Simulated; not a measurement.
# HfSi2: spectral function in the small cell's zone

Wanted: the spectral function A(k,E) of HfSi2 along the parent's path.

Program: an electronic-structure code. Level of theory: DFT, PBE, plane-wave PAW, default files, scalar-relativistic, in the first sound run; inputs show where later runs differ. Results are calculated unless marked as measured.

This is a report of a sequence of runs, with most program output left out.

### Step 1. The starting structure

It takes space group Cmcm (No. 63, orthorhombic). The conventional cell has a = 3.672 Å, b = 14.570 Å, c = 3.641 Å, α = 90.00°, β = 90.00°, γ = 90.00°. Hf has 10 Si at 2.67 to 3.02 Å nearest. Si has 4 Si at 2.59 Å and 4 Hf at 2.78 to 2.79 Å nearest. Nearest to Si lie 2 Si at 2.50 Å and 6 Hf at 2.67 to 3.02 Å. Farther neighbours are not listed.

### Step 2. Effective bands

The supercell folds the bands of 3 small cells together. Projecting each state on the small cell's wave vectors undoes that and gives the initial-state part of what angle-resolved photoemission maps, without matrix elements.

File input.yaml:

```yaml
crystal:
  lattice:
    - [1.836, -7.285, 0.0]
    - [1.836, 7.285, 0.0]
    - [0.0, 0.0, 3.641]
  atoms:
    - { symbol: Hf, position: [0.106, 0.894, 0.25] }
    - { symbol: Hf, position: [0.894, 0.106, 0.75] }
    - { symbol: Si, position: [0.75, 0.25, 0.25] }
    - { symbol: Si, position: [0.25, 0.75, 0.75] }
    - { symbol: Si, position: [0.441, 0.559, 0.25] }
    - { symbol: Si, position: [0.559, 0.441, 0.75] }
kpoints:
  mp_grid: { grid: [10, 10, 10] }
  band_path:
    path:
      - [[0.0, 0.0, 0.0], [-0.5, 0.5, 0.0], [-0.265879, 0.734121, 0.0]]
      - [[0.265879, 0.265879, 0.0], [0.0, 0.0, 0.0], [0.0, 0.0, 0.5], [0.265879, 0.265879, 0.5]]
      - [[-0.265879, 0.734121, 0.5], [-0.5, 0.5, 0.5], [-0.5, 0.5, 0.0]]
      - [[0.0, 0.0, 0.0], [0.0, 0.5, 0.0], [0.0, 0.5, 0.5]]
    npoints: 5
scf:
  occupations: { method: fermi_dirac, width: 0.05 }
  n_extra_bands: 10
hamiltonian:
  xc: pbe
  pseudopotentials: { kind: paw }
output:
  forces: true
  stress: true
  dos:
    projected: true
    de: 0.05
    e_range: [-30, 12]
    nscf_kmesh: { grid: [14, 14, 14] }
  fatbands: true
  eigenstates:
    kpoints:
      - [0.0, 0.0, 0.0]
      - [-0.125, 0.125, 0.0]
      - [-0.25, 0.25, 0.0]
      - [-0.375, 0.375, 0.0]
      - [-0.5, 0.5, 0.0]
      - [0.375, -0.375, 0.0]
      # [... 43 more points ...]
      - [-0.473228, -0.473228, 0.5]
      - [0.5, -0.5, 0.5]
    e_range: [-9.0, 4.0]
    unfold: { supercell_matrix: [[2, -1, 0], [-1, 2, 0], [0, 0, 1]] }
```

Started as:

```sh
> dft run input.yaml --threads 2 --pin off --max-ram 6144MiB --backend cpu --events-out ev --progress --plain --runs-dir out
```

Run time: 67 s. Hardware: 2 threads of Arm Neoverse V1, shared host; peak memory 1 GiB.

Numbers from this step:

| Quantity | Value |
| --- | --- |
| free energy | -33989.2920 eV |
| energy at zero smearing | -33989.2865 eV |
| smearing term TS | 0.01096 eV |
| Fermi energy | 15.64 eV |
| symmetry operations | 8 |
| pressure | 1.169 GPa |
| zero of energy | Fermi level |
| share of occupied states in no projected shell | 0.0055 of the occupied states in the window |
| DOS at the Fermi level | 1.186 states/eV/cell |

A(k,E), total over k along the path and E. Zero: Fermi level.

Values in eV⁻¹, 12 rows by 16 columns, each cell a mean:
```
0.86 0.80 0.80 0.89 0.63 0.53 0.41 0.43 0.84 0.62 0.69 0.74 0.45 0.54 0.54 0.53
1.31 1.40 1.44 1.18 0.47 0.79 0.64 0.78 1.13 0.61 0.91 0.35 0.28 0.53 0.65 0.20
0.32 0.39 0.47 0.90 1.08 0.55 0.67 0.41 0.54 0.96 0.66 0.30 0.23 0.18 0.07 0.42
0.22 0.19 0.26 0.16 0.75 0.73 0.27 0.24 0.16 0.55 1.06 0.50 0.05 0.04 0.03 0.30
0.18 0.37 0.15 0.36 0.15 0.29 0.44 0.35 0.15 0.32 0.16 0.67 0.10 0.06 0.06 0.24
1.05 0.88 1.13 0.88 0.54 0.18 0.46 1.16 1.04 0.54 0.27 0.39 0.84 0.76 0.43 0.91
0.79 1.01 1.08 0.63 0.60 0.91 1.12 0.70 0.66 0.21 0.05 0.31 0.45 1.07 2.16 1.69
0.27 0.16 0.40 0.33 0.11 0.27 0.29 0.14 0.37 0.09 0.06 0.07 0.61 0.51 1.04 1.19
0.05 0.10 0.06 0.64 0.56 0.30 0.10 0.12 0.06 0.25 0.12 0.20 0.21 0.39 0.23 0.09
0.02 0.02 0.02 0.12 0.76 0.60 0.22 0.08 0.02 0.24 0.08 0.03 0.10 0.37 0.04 0.03
0.03 0.08 0.05 0.60 0.42 0.23 0.10 0.08 0.01 0.15 0.06 0.01 0.15 0.31 0.03 0.02
0.08 0.07 0.37 0.07 0.03 0.21 0.06 0.10 0.07 0.18 0.23 0.07 0.34 0.52 0.24 0.03
```
Columns: k along the path (Å⁻¹) from 0 to 5.58 (not evenly spaced); rows upwards: E (eV) from -8.70 to 3.13.

Electronic bands along the path, in eV, zero at the Fermi level; # counts the bands kept:

```csv
point,#23,#24,#25,#26,#27,#28,#29,#30
Γ,-2.58,-2.25,-2.23,0.17,1.09,1.33,1.65,1.79
0.60 of the way,-2.37,-2.03,-1.68,0.13,1.25,1.53,1.57,1.90
Y,-2.46,-1.93,-1.62,0.48,1.21,1.36,1.52,1.95
0.40 of the way,-2.60,-1.95,-0.18,-0.12,0.35,0.37,0.88,1.76
C0,-1.75,-1.59,-0.99,-0.60,-0.18,1.04,1.24,1.77
jump to Σ0,-1.75,-1.59,-0.99,-0.60,-0.18,1.04,1.24,1.77
0.40 of the way,-2.37,-2.10,-1.48,-0.95,0.27,1.12,1.15,1.77
Γ,-2.58,-2.25,-2.23,0.17,1.09,1.33,1.65,1.79
0.40 of the way,-2.32,-2.24,-1.11,-0.25,0.36,0.73,1.29,1.39
Z,-2.02,-2.02,-0.13,-0.13,0.16,0.16,1.83,1.83
0.60 of the way,-3.31,-3.31,-2.15,-2.15,0.72,0.72,3.41,3.41
A0,-3.45,-3.45,-2.51,-2.51,1.44,1.44,3.05,3.05
jump to E0,-3.45,-3.45,-2.51,-2.51,1.44,1.44,3.05,3.05
0.40 of the way,-3.19,-3.19,-2.82,-2.82,1.58,1.58,2.48,2.48
T,-2.34,-2.34,-0.93,-0.93,0.02,0.02,2.57,2.57
0.60 of the way,-2.16,-1.80,-0.96,-0.70,0.75,0.97,1.19,2.06
Y,-2.46,-1.93,-1.62,0.48,1.21,1.36,1.52,1.95
jump to Γ,-2.58,-2.25,-2.23,0.17,1.09,1.33,1.65,1.79
0.40 of the way,-2.64,-1.96,-1.69,-0.07,0.42,1.05,1.25,1.53
S,-1.92,-1.71,-0.89,-0.50,-0.43,0.83,1.22,2.25
0.40 of the way,-3.02,-2.90,-2.08,-1.64,0.69,1.13,2.04,2.87
R,-3.44,-3.44,-2.52,-2.52,1.79,1.79,2.68,2.68
```

Of the projections kept (Hf s, Hf d, Hf f, Si s, Si p, not projected), the largest for each band there; the rest of the weight can lie on other orbitals:

```csv
point,#23,#24,#25,#26,#27,#28,#29,#30
Γ,Hf d 0.81,Si p 0.92,Si p 0.59,Si s 0.48,not projected 0.38,Hf d 0.95,Hf d 0.90,Hf d 0.96
Y,Si p 0.71,Si p 0.85,Hf d 0.56,Si s 0.49,Hf d 0.94,Hf d 0.87,Hf d 0.64,Hf d 0.97
C0,Hf d 0.49,Hf d 0.57,Hf d 0.77,Hf d 0.53,Hf d 0.49,Si p 0.77,Si p 0.31,Si p 0.46
Σ0,Hf d 0.49,Hf d 0.57,Hf d 0.77,Hf d 0.53,Hf d 0.49,Si p 0.77,Si p 0.31,Si p 0.46
Γ,Hf d 0.81,Si p 0.92,Si p 0.59,Si s 0.48,not projected 0.38,Hf d 0.95,Hf d 0.90,Hf d 0.96
Z,Hf d 0.66,Hf d 0.66,Si p 0.59,Si p 0.59,Si p 0.72,Si p 0.72,Hf d 0.56,Hf d 0.56
```

Peaks of A(k,E) at the labelled points: for each region the eleven nearest the zero at most, each over 6 % of that point's highest, and the highest may be left out; weight and spread sum the levels within three half widths or 0.3 eV, so near peaks share levels. Peaks of the spectral function, the first 40 of 64 rows:

```csv
point,weight on,E (eV),A (1/eV),weight near the peak,rms spread of levels (eV)
Γ,total,-3.78,1.297,0.574,0
Γ,total,-3.04,1.081,0.629,0.191
Γ,total,-2.24,2.281,1.267,0.15
Γ,total,0.18,0.854,0.375,0
Γ,total,1.1,0.745,0.339,0.103
Γ,total,1.9,2.051,1.509,0.184
Γ,total,2.2,1.627,2.079,0.294
Γ,total,2.54,1.611,1.141,0.163
Y,total,-5.38,1.604,0.743,0
Y,total,-3.62,1.312,0.719,0.181
Y,total,-3.18,0.617,1.023,0.351
Y,total,-2.84,0.883,0.852,0.276
Y,total,-2.46,1.095,0.706,0.196
Y,total,-1.92,1.54,0.826,0.129
Y,total,0.48,0.916,0.37,0
Y,total,1.24,2.059,1.383,0.144
Y,total,1.5,1.716,1.383,0.144
Y,total,2.18,2.401,1.346,0.1
Y,total,3,0.571,0.207,0
C_0,total,-6.72,1.607,0.711,0
C_0,total,-6.14,1.396,1.154,0.217
C_0,total,-5.7,1.453,1.154,0.217
C_0,total,-3.34,1.01,0.538,0.181
C_0,total,-2.76,1.162,0.702,0.13
C_0,total,-1.86,0.384,0.14,0
C_0,total,0.28,2.282,1.86,0.225
C_0,total,0.7,1.069,1.041,0.188
C_0,total,2.04,1.098,0.877,0.21
C_0,total,2.46,1.086,0.877,0.21
SIGMA_0,total,-6.72,1.607,0.711,0
SIGMA_0,total,-6.14,1.396,1.154,0.217
SIGMA_0,total,-5.7,1.453,1.154,0.217
SIGMA_0,total,-3.34,1.01,0.538,0.181
SIGMA_0,total,-2.76,1.162,0.702,0.13
SIGMA_0,total,-1.86,0.384,0.14,0
SIGMA_0,total,0.28,2.282,1.86,0.225
SIGMA_0,total,0.7,1.069,1.041,0.188
SIGMA_0,total,2.04,1.098,0.877,0.21
SIGMA_0,total,2.46,1.086,0.877,0.21
Z,total,-8.4,0.213,0.099,0
```

The DOS has structure finer than the step of the table below, so its rows give means over 1 eV, whole bins alone (the curve runs from -14.2 to 3.77 eV). Peaks (eV: height): total -11.9: 255; Hf 4f -11.9: 254; Si 3p -5.5: 1.52, -3.2: 3.20, -2.4: 2.53, 2.2: 1.24; Hf 5d -2.1: 2.11, 0.4: 1.41, 3.6: 3.05; Si 3s -12.0: 0.437, -10.4: 1.00, -7.6: 0.943, 2.1: 0.515.

* holds the states left over by the projection beside any projected weight of its own. The DOS by E, zero at the Fermi level; means over each step; values in states/eV/cell:

```csv
E (eV),total,Hf 4f,Si 3p,Hf 5d,Si 3s,Hf 6s,Hf 6p*
-13,0.0413,6.6e-4,0.00158,1.3e-4,0.0231,0.0157,8.7e-5
-12,28.5,27.9,0.0971,0.0120,0.308,0.144,0.00705
-11,1.08,0.0142,0.246,0.0600,0.583,0.159,0.0188
-10,1.51,0.00648,0.397,0.198,0.789,0.0881,0.0289
-9,1.22,0.00345,0.354,0.227,0.583,0.0391,0.0187
-8,1.58,0.00359,0.449,0.310,0.733,0.0603,0.0229
-7,1.37,0.00299,0.370,0.292,0.626,0.0601,0.0186
-6,1.39,0.00192,0.738,0.252,0.278,0.0986,0.0194
-5,2.05,0.00235,1.20,0.425,0.262,0.126,0.0356
-4,2.64,0.00233,1.58,0.645,0.236,0.112,0.0614
-3,4.66,0.00291,2.70,1.61,0.181,0.0461,0.123
-2,3.78,0.00290,1.77,1.77,0.120,0.0190,0.0942
-1,1.67,0.00156,0.643,0.898,0.0661,0.00840,0.0506
0,1.64,0.00179,0.606,0.796,0.130,0.0245,0.0790
1,2.85,0.00260,0.851,1.34,0.282,0.152,0.227
2,3.91,0.00283,1.07,1.67,0.452,0.262,0.447
3,4.36,0.00208,1.00,2.07,0.418,0.369,0.498
```

Sums over each group's atoms; a table of it gives point samples, which can step over narrow peaks. Table of DOS of the group by E, zero at the Fermi level; values in states/eV:

```csv
E (eV),Hf1: Hf 4f,Hf1: Hf 5d,Si3: Si 3p,Si5: Si 3p,Si3: Si 3s,Si5: Si 3s,Hf1: Hf 6s
-13,0,0,0,0,0,0,0
-12,122,0.0265,0.0794,0.0923,0.237,0.174,0.156
-11,0.0111,0.0504,0.133,0.103,0.257,0.287,0.163
-10,0.00595,0.205,0.200,0.193,0.332,0.436,0.0805
-9,0.00307,0.217,0.192,0.113,0.273,0.255,0.0276
-8,0.00380,0.324,0.292,0.182,0.390,0.359,0.0633
-7,0.00316,0.309,0.210,0.138,0.300,0.354,0.0558
-6,0.00156,0.199,0.388,0.249,0.161,0.0503,0.0645
-5,0.00226,0.408,0.526,0.657,0.153,0.0955,0.121
-4,0.00236,0.644,0.616,0.925,0.119,0.118,0.118
-3,0.00315,1.70,1.33,1.62,0.0856,0.101,0.0409
-2,0.00308,1.90,1.14,0.678,0.0588,0.0810,0.0185
-1,0.00153,0.913,0.367,0.255,0.0340,0.0295,0.00714
0,0.00122,0.651,0.236,0.186,0.0518,0.0130,0.0170
1,0.00262,1.41,0.361,0.472,0.142,0.134,0.155
2,0.00283,1.77,0.513,0.563,0.256,0.240,0.221
3,0.00208,1.96,0.441,0.532,0.220,0.216,0.356
```

This run's widths, added to any smearing of the DOS itself: Gaussian 0.15 eV, Lorentzian 0.1 eV plus 0.08 an eV of depth. Table of intensity by binding energy, zero at the Fermi level; values in % of the maximum within 13 eV:

```csv
binding energy (eV),21.2 eV,100 eV,600 eV,1486.7 eV,9251.7 eV
-1,1.53,0.234,0.180,0.198,0.418
0,16.3,0.682,0.299,0.482,2.60
1,50.5,1.73,0.545,1.10,7.49
2,93.8,3.53,0.892,1.92,13.7
3,84.0,4.35,0.985,1.90,12.8
4,37.7,2.84,0.804,1.24,7.23
5,24.7,2.42,0.858,1.17,5.78
6,15.9,2.11,1.00,1.23,4.78
7,16.6,2.46,1.39,1.69,6.15
8,16.5,3.19,2.05,2.36,7.05
9,12.6,4.34,3.38,3.63,7.49
10,10.2,8.17,7.19,7.43,11.4
11,-,24.9,24.3,24.4,27.2
12,-,98.5,98.5,98.5,98.5
13,-,21.0,20.9,20.9,21.2
14,-,6.42,6.39,6.40,6.55
```

Maxima picked by a test of local sharpness, so broad peaks and shoulders can be missing; peaks within 0.45 eV of a curve's cut are left out. Valence peaks, by row:

```csv
photon energy (eV),binding energy (eV),height (% of the maximum within 13 eV),main shell,its share (%)
21.2,7.55,18.01,Hf 5d,89.81
21.2,2.25,100,Hf 5d,95.93
100,11.95,100,Hf 4f,99.5
600,11.95,100,Hf 4f,99.91
1487,11.95,100,Hf 4f,99.82
9252,11.95,100,Hf 4f,97.76
9252,2.25,14.59,Hf 5d,89.17
```

Shapes are the site's partial DOS without matrix elements, which overweights lines from ligand s bands. Intensity against emission energy less the core level's binding energy, zero at the Fermi level; read off at these points; values in % of the unpolarised maximum:

```csv
emission energy less the core level's binding energy (eV),Hf L-beta5,Si K-beta,"Si K-beta, E along x","Si K-beta, E along y","Si K-beta, E along z","Si L2,3"
-14.0,10.1,1.47,1.38,1.31,1.70,5.20
-13.0,12.9,2.63,2.46,2.32,3.11,13.8
-12.0,16.7,5.80,5.36,5.08,6.94,40.7
-11.0,21.8,10.6,9.33,9.60,13.0,72.8
-10.0,27.8,15.1,13.1,11.9,20.3,93.5
-9.0,34.3,16.7,15.5,11.2,23.4,82.9
-8.0,41.3,19.5,17.1,17.0,24.4,94.9
-7.0,49.2,21.6,21.0,20.9,22.8,83.8
-6.0,59.1,34.3,37.2,31.9,33.7,46.1
-5.0,72.0,51.7,52.3,53.1,49.8,40.1
-4.0,86.8,70.7,74.0,68.2,69.7,35.6
-3.0,98.2,99.9,119,97.9,83.0,28.2
-2.5,100.0,92.4,99.1,105,73.0,20.8
-2.4,99.9,89.7,93.1,105,70.9,20.3
-2.0,98.0,74.3,70.7,92.6,59.6,19.9
-1.0,84.0,34.9,34.7,39.3,30.7,11.2
0.0,63.4,13.0,11.8,13.2,12.6,3.74
1.0,44.5,3.78,3.75,4.01,3.44,0.990
```

The spectra weight each projected shell by its atomic cross section (Dirac–Hartree–Slater) and angular factor, for unpolarised light with the analyser at 54.7° from the beam. Broadening, on top of any smearing of the DOS itself: a Gaussian of 0.15 eV and a Lorentzian of 0.1 eV plus 0.08 times the binding energy (full widths), Fermi edge at 300 K. Curves are cut 10 eV under the photon energy, above any shell that the free atom's threshold puts out of reach, or at the lower edge of the window: 10.9 eV at 21.2 eV, 14.2 eV at 100 eV, 14.2 eV at 600 eV, 14.2 eV at 1486.7 eV and 14.2 eV at 9251.7 eV. A star in tables and legends marks shells that hold the states left over by the projection (0.5 % of the filled ones), a stand-in for orbitals that the files don't project on. Dipole terms alone, which is rough above 3 keV; no background, satellites or final-state effects.

How the area divides among the shells (%):

```csv
shell,21.2 eV,100 eV,600 eV,1486.7 eV,9251.7 eV
Hf 6s,0.0,0.1,0.0,0.1,2.8
Hf 5d,93.3,2.5,1.0,3.2,20.3
Hf 4f,0.0,88.4,97.9,95.0,67.4
Si 3s,1.6,2.9,0.6,1.2,8.5
Si 3p,4.7,6.1,0.5,0.4,0.6
```

States with weight above 0.08 nearest the zero at Γ of the zone, within the window kept, -9.0 to 3.1 eV (levels that the program groups as degenerate share a row):

```csv
E (eV),"weight, total"
-2.25,0.64
-2.23,0.38
0.17,0.38
1.09,0.26
1.33,0.08
1.65,0.12
1.79,0.35
1.93,0.59
2.21,0.45
2.45,0.19
```

States with weight above 0.08 nearest the zero at Y of the zone, within the window kept, -9.0 to 3.1 eV (levels that the program groups as degenerate share a row):

```csv
E (eV),"weight, total"
-1.93,0.64
-1.62,0.19
0.48,0.37
1.21,0.76
1.36,0.10
1.52,0.53
1.95,0.09
2.16,0.33
2.18,0.54
2.34,0.40
```

States with weight above 0.08 nearest the zero at C0 of the zone, within the window kept, -9.0 to 3.1 eV (levels that the program groups as degenerate share a row):

```csv
E (eV),"weight, total"
-2.76,0.39
-2.52,0.19
-1.86,0.14
-0.30,0.16
0.06,0.46
0.16,0.36
0.32,0.69
0.72,0.35
2.04,0.44
2.46,0.43
```

States with weight above 0.08 nearest the zero at Σ0 of the zone, within the window kept, -9.0 to 3.1 eV (levels that the program groups as degenerate share a row):

```csv
E (eV),"weight, total"
-2.76,0.39
-2.52,0.19
-1.86,0.14
-0.30,0.16
0.06,0.46
0.16,0.36
0.32,0.69
0.72,0.35
2.04,0.44
2.46,0.43
```

The DOS rests on a finite mesh, so a small value at the Fermi level is uncertain. At the Fermi level the DOS is 1.19 states/eV a cell, and on the broadened curves Hf 5d holds 54 % of the total there.

(Part 1 of 2 ends here.)

[Logs are printed without paths, hosts, clocks, repeated set-up lines and the standing remarks that a program may print on its own settings, such as how far it seeks lower states.]

[Hosts, paths, dates, database ids (printed as entryN), source tags and the programs' standing remarks are cut or masked in the printed files.]

[Maps of the electrostatic potential energy from the program leave out the sawtooth potential of an applied field or a dipole correction, so their vacuum need not be flat; work functions include it.]
